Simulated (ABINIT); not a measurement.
Two runs on Ba2CaMoO6 (Fm-3m).

```
Ba Ca Mo O
1.0
     0.00000    4.19006    4.19006
     4.19006    0.00000    4.19006
     4.19006    4.19006    0.00000
Ba Ca Mo O
2 1 1 6
Direct
  0.25000 0.25000 0.25000
  0.75000 0.75000 0.75000
  0.00000 0.00000 0.00000
  0.50000 0.50000 0.50000
  0.72814 0.27186 0.27186
  0.27186 0.72814 0.27186
  0.27186 0.72814 0.72814
  0.72814 0.27186 0.72814
  0.27186 0.27186 0.72814
  0.72814 0.72814 0.27186
```

The cell and positions come from the Crystallography Open Database and are kept as given unless a step says otherwise. Spin-orbit coupling is left out unless a run names it.

The first (ABINIT, G0W0 on LDA, norm-conserving files, 2×2×2 mesh, 219 bands, screening to 130.6 eV, Godby-Needs plasmon pole) moved the gap on the mesh from 2.13 eV to 3.71 eV.

What gap does the second give (ABINIT, evGW on LDA, norm-conserving files, 2×2×2 mesh, 219 bands, screening to 130.6 eV, Godby-Needs plasmon pole, carried to self-consistency)?

4.31 eV, that is +0.60 eV from the first. Updating W too weakens the screening and widens the gap further.

The 2×2×2 mesh is coarse for this cell, which bears on the long-range parts of exchange and screening.

In the updated screening the q = 0 part is built from Kohn-Sham bands under a rigid shift, the other q from the quasiparticle levels.

Wall times in the study that this comes from, which may hold more runs than are used here (ABINIT, LDA, Ba2CaMoO6, 10 atoms, cutoff 36 Ha), all on 8 MPI ranks of Arm Neoverse V1, shared host:

| run | k-mesh | bands | screening cutoff | frequencies | runs | wall time |
| --- | --- | --- | --- | --- | --- | --- |
| SCF | 4×4×4 | – | – | – | 1 | 42 s |
| states at fixed density | 2×2×2 | 239 | – | – | 1 | 2.3 min |
| screening | 2×2×2 | 219 | 4.8 Ha | plasmon pole | 1 | 65 s |
| G0W0 self-energy | 2×2×2 | 219 | 4.8 Ha | plasmon pole | 1 | 23 s |
| screening, one cycle | 2×2×2 | 219 | 4.8 Ha | plasmon pole | 6 | 23 to 47 s each |
| evGW self-energy, one cycle | 2×2×2 | 219 | 4.8 Ha | plasmon pole | 3 | 2.4 min each |

Each time is that of one step. Some steps read the files of earlier runs, which need not all be listed here.

[Paths, hosts, dates, memory and timing lines, banners, echoed tables and standing remarks are left out of the program output.]

[Logs are printed without paths, hosts, clocks, repeated set-up lines and the standing remarks that a program may print on its own settings, such as how far it seeks lower states.]

[Runs of the session that timed out or met a known fault of the program may be left out.]

[Hosts, paths, dates, database ids (printed as entryN), source tags and the programs' standing remarks are cut or masked in the printed files.]

[G0W0 gaps are taken among the corrected bands and points alone; a level outside them can change the order at an edge.]

[Where the unnamed code stands beside ABINIT at settings called matched, ABINIT's density can come from a denser mesh and the files from another edition; pairs whose starting gaps differed by over 0.03 eV were left out, so agreement reads better than it is.]
